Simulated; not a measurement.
## MnO (Manganosite): exchange against strain, a fit and a prediction

One exchange coupling of MnO (Manganosite) was computed for several values of isotropic strain. Fit a simple law to all rows but one, and predict the row left out.

Method: PBEsol with U = 4 eV on Mn d; plane-wave spin-polarised DFT, collinear, PAW, exchange couplings from one run's states; PAW set soft_1.

## 1. Starting point

The structure is cubic, space group Fm-3m (No. 225). Conventional cell: a = 4.446 Å, b = 4.446 Å, c = 4.446 Å, α = 90.00°, β = 90.00°, γ = 90.00°. Nearest to Mn lie 6 O at 2.22 Å. Nearest to O lie 6 Mn at 2.22 Å. Farther neighbours and most contacts between anions are not listed.

As a file:

```cif
data_structure
_symmetry_space_group_name_H-M 'P 1'
_symmetry_Int_Tables_number 1
_cell_length_a 3.1438
_cell_length_b 3.1438
_cell_length_c 6.2876
_cell_angle_alpha 60.000
_cell_angle_beta 60.000
_cell_angle_gamma 60.000
_cell_volume 43.94
loop_
_atom_site_label
_atom_site_type_symbol
_atom_site_fract_x
_atom_site_fract_y
_atom_site_fract_z
_atom_site_occupancy
Mn1 Mn 0.00000 0.00000 0.00000 1
Mn2 Mn 0.00000 0.00000 0.50000 1
O3 O 0.50000 0.50000 0.25000 1
O4 O 0.50000 0.50000 0.75000 1
```

## 2. The reference run

File input.yaml:

```yaml
crystal:
  lattice:
    - [0.0, 2.223, 2.223]
    - [2.223, 0.0, 2.223]
    - [4.446, 4.446, 0.0]
  atoms:
    - { symbol: Mn, position: [0.0, 0.0, 0.0], spin: 4.2 }
    - { symbol: Mn, position: [0.0, 0.0, 0.5], spin: -4.2 }
    - { symbol: O, position: [0.5, 0.5, 0.25] }
    - { symbol: O, position: [0.5, 0.5, 0.75] }
magnetization:
  spin_polarized: true
kpoints:
  mp_grid: { grid: [10, 10, 5] }
  band_path:
    path:
      - [0.0, 0.0, 0.0]
      - [0.0, 0.0, -0.5]
      - [0.3125, 0.625, 0.125]
      - [0.3125, 0.6875, 0.5]
      - [0.5, 0.5, 0.5]
      - [0.0, 0.0, 0.0]
      - [0.34375, 0.6875, 0.6875]
    npoints: 11
hamiltonian:
  xc: pbesol
  hubbard:
    sites: [{ species: Mn, l: d, u_eff: 4.0, starting_ns: occupation_matrices }]
    projectors: ortho-atomic
  pseudopotentials: { kind: paw, paw: { folder: soft_1 }, xc_functional: pbe }
scf:
  occupations: { method: fermi_dirac, width: 0.05 }
  lower_state_search: "off"
output:
  write_bands: true
  eigenstates:
    nscf_kmesh: { grid: [10, 10, 5] }
    top_band: c42
    exchange_couplings: { magnetic: [{ species: Mn }] }
checkpoint:
  read: ground.run
```

On the command line:

```sh
$ dft run input.yaml --threads 4 --pin off --max-ram 8192MiB --backend cpu --events-out ev --progress --plain --runs-dir out
```

Numbers of over 12 decimals in the logs are rounded to 6 here.

The program printed:

```text
[...]
k-point 1 ↑: bands = [... 17 lower, 9.6300, 9.6300, 11.2434, 11.2434, 13.9347, 16.0613, 16.3416, 16.3416, ... 6 higher]
  k-point 2 ↑: bands = [... 17 lower, 9.2975, 9.2975, 11.5573, 11.5573, 15.1380, 15.7868, 16.3085, 16.3085, ... 6 higher]
  k-point 57 ↓: bands = [... 17 lower, 9.3336, 9.6895, 10.7518, 11.1977, 16.3891, 16.5248, 16.7842, 17.1320, ... 6 higher]
Occupation matrices written to <dir>
[key lines of the parts left out:]
SCF converged after 10 iterations
Magnetization: -0.0000 μB (21.0000 up, 21.0000 down)
Free energy (F): -8857.391265 eV
Fermi energy:    12.463288 eV
```

Wall time 56 s (4 threads of Intel Xeon 6975P-C (Granite Rapids), shared host); peak memory 1.2 GiB; 3.6 min of CPU time.

The state is antiferromagnetic, the couplings are taken by the formula for constrained moments, and E = −Σ J_ij e_i·e_j over ordered pairs of unit vectors. The series follows the Mn–Mn pairs at 3.14 Å that are the strongest in this run (other pairs at that distance have -3.00 to -3.00 meV and are not followed). The other runs scale the cell and the atoms with it by 1 + ε, without relaxing, and converge the same order anew.

## 3. The series

| strain ε (%) | J (meV) | mean-field temperature (K) | largest moment (μB) | cheapest rotation on the mesh | gap |
| --- | --- | --- | --- | --- | --- |
| -4 | -5.409 | 230 | 4.11 | not negative | open |
| -2 | -4.243 | 164 | 4.17 | not negative | open |
| -1 | ? | ? | ? | ? | ? |
| 0 | -3.385 | 120 | 4.23 | not negative | open |
| +1 | -3.027 | 102 | 4.25 | not negative | open |
| +2 | -2.691 | 86.2 | 4.28 | not negative | open |
| +4 | -2.156 | 58.5 | 4.33 | not negative | open |

The cheapest rotation is the lowest energy of a small turn of the moments; a negative one marks a state that is not the lowest by its couplings. Wanted: J at strain ε = -1 %.

## 4. The fit

J is a net of several terms, and no law is assured; as a first guess try a power of the distance, |J| ∝ d^(−n), a straight line of ln|J| against ln(1 + ε): ln|J| = a + b ln(1 + ε), with n = −b.

| x = ln(1 + ε) | y = ln\|J\| | x − x̄ | y − ȳ | fit |
| --- | --- | --- | --- | --- |
| -0.04082 | 1.688 | -0.0421 | 0.485 | 1.686 |
| -0.02020 | 1.445 | -0.0215 | 0.242 | 1.450 |
| 0 | 1.219 | -0.00132 | 0.0163 | 1.218 |
| 0.009950 | 1.108 | 0.00863 | -0.0955 | 1.104 |
| 0.01980 | 0.9899 | 0.0185 | -0.213 | 0.9913 |
| 0.03922 | 0.7683 | 0.0379 | -0.435 | 0.7687 |

With x̄ = 0.001325 and ȳ = 1.203, least squares gives b = Σ(x − x̄)(y − ȳ)/Σ(x − x̄)² = -11.46 and a = ȳ − b x̄ = 1.218. At x = -0.01005 the line gives y = 1.333, so J = -3.79 meV.

## 5. Outcome

```
J predicted by the fit                     : -3.79 meV
J of the withheld run                      : -3.79 meV
mean-field temperature of the withheld run : 141 K
largest moment of the withheld run         : 4.20 μB
its cheapest rotation and gap              : not negative, open
```

**Reading.** The fit predicts -3.79 meV, and the withheld run gave -3.79 meV: a miss of under 1 %. The line holds the rows used within 1 % of J. In 1 of the 7 runs the program gave no Tyablikov temperature (unstable interpolation).

To bear in mind: Computed site moments are counted inside spheres whose size follows the cell. Atoms were strained with the cell and not relaxed. Temperatures are mean-field values for classical spins, which lie above the model's own transition. Against total energies, these couplings put the other orders at 17 meV («antiferro q=(0,1/2,1/2) +−», self-consistent 21) and 70 meV («ferro +», self-consistent 70) a magnetic atom above «antiferro q=(0,0,1/2) +−» (free energies at a smearing of 0.05 eV; pairs out to 9.4 Å, the last 1 Å of which moves the sums by up to 0.086 meV; q in fractions of the reciprocal vectors of the smallest cell). The cell is a database entry; whether it is the phase that this substance takes at low temperature was not checked, so the results belong to this structure alone. The program's own search for lower states was off in the run that this rests on.

[Logs and program files are shortened in this print: banners, set-up blocks, solver, clock and traceback lines can be left out without a mark of their own.]

[Logs are printed without paths, hosts, clocks, repeated set-up lines and the standing remarks that a program may print on its own settings, such as how far it seeks lower states.]

[Hosts, paths, dates, database ids (printed as entryN), source tags and the programs' standing remarks are cut or masked in the printed files.]

[Where a cell is said to come from a database of computed structures, the database is the Materials Project.]
